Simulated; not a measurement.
An input for the program (WSe2 (P6_3/mmc)):

```yaml
crystal:
  lattice:
    - [3.2799814233, 0.0, 0.0]
    - [-1.6399907116, 2.8405472365, 0.0]
    - [0.0, 0.0, 12.8039924746]
  atoms:
    - { symbol: W, position: [0.3333333333, 0.6666666667, 0.25] }
    - { symbol: W, position: [0.6666666667, 0.3333333333, 0.75] }
    - { symbol: Se, position: [0.3333333333, 0.6666666667, 0.6184638435] }
    - { symbol: Se, position: [0.6666666667, 0.3333333333, 0.1184638435] }
    - { symbol: Se, position: [0.3333333333, 0.6666666667, 0.8815361565] }
    - { symbol: Se, position: [0.6666666667, 0.3333333333, 0.3815361565] }
kpoints:
  mp_grid: { grid: [12, 12, 2] }
  band_path:
    path:
      - [[0.0, 0.0, 0.0], [0.5, 0.0, 0.0], [0.33333333, 0.33333333, 0.0], [0.0, 0.0, 0.0], [0.0, 0.0, 0.5], [0.5, 0.0, 0.5], [0.33333333, 0.33333333, 0.5], [0.0, 0.0, 0.5]]
      - [[0.5, 0.0, 0.5], [0.5, 0.0, 0.0]]
      - [[0.33333333, 0.33333333, 0.5], [0.33333333, 0.33333333, 0.0]]
    npoints: 10
hamiltonian:
  xc: pbe
scf:
  occupations: { method: fermi_dirac, width: 0.02 }
  n_extra_bands: 6
output:
  eigenvalues: true
  forces: true
  stress: true
basis:
  ecutwfc: 550.0
```

The database entry behind the starting cell differs from later determinations by our own check (a about 0.2 % long), so it need not match the best structure at ambient conditions.

```sh
dft run input.yaml --threads 3 --pin off --max-ram 92160MiB --backend cuda --events-out ev --progress --plain --runs-dir out --devices 1 --max-vram 13GiB
```

Question: Estimate wall time and host memory on 1 × NVIDIA H100 80GB HBM3 (shared by 6 runs) with 3 threads of AMD EPYC 7R13 (Zen 3), shared host.

It took 16 s; on shared hardware allow 7.8 s to 31 s. Peak host memory was 0.98 GiB. The sizes that set the cost: 3529 plane waves a state, 38 irreducible k points and 6 SCF cycles.

[Paths, hosts, dates, memory and timing lines, banners, echoed tables and standing remarks are left out of the program output.]

[Logs are printed without paths, hosts, clocks, repeated set-up lines and the standing remarks that a program may print on its own settings, such as how far it seeks lower states.]

[Runs of the session that timed out or met a known fault of the program may be left out.]

[Cells called generated may have been cut or substituted from an entry of the Crystallography Open Database or the Materials Project.]

[Hosts, paths, dates, database ids (printed as entryN), source tags and the programs' standing remarks are cut or masked in the printed files.]
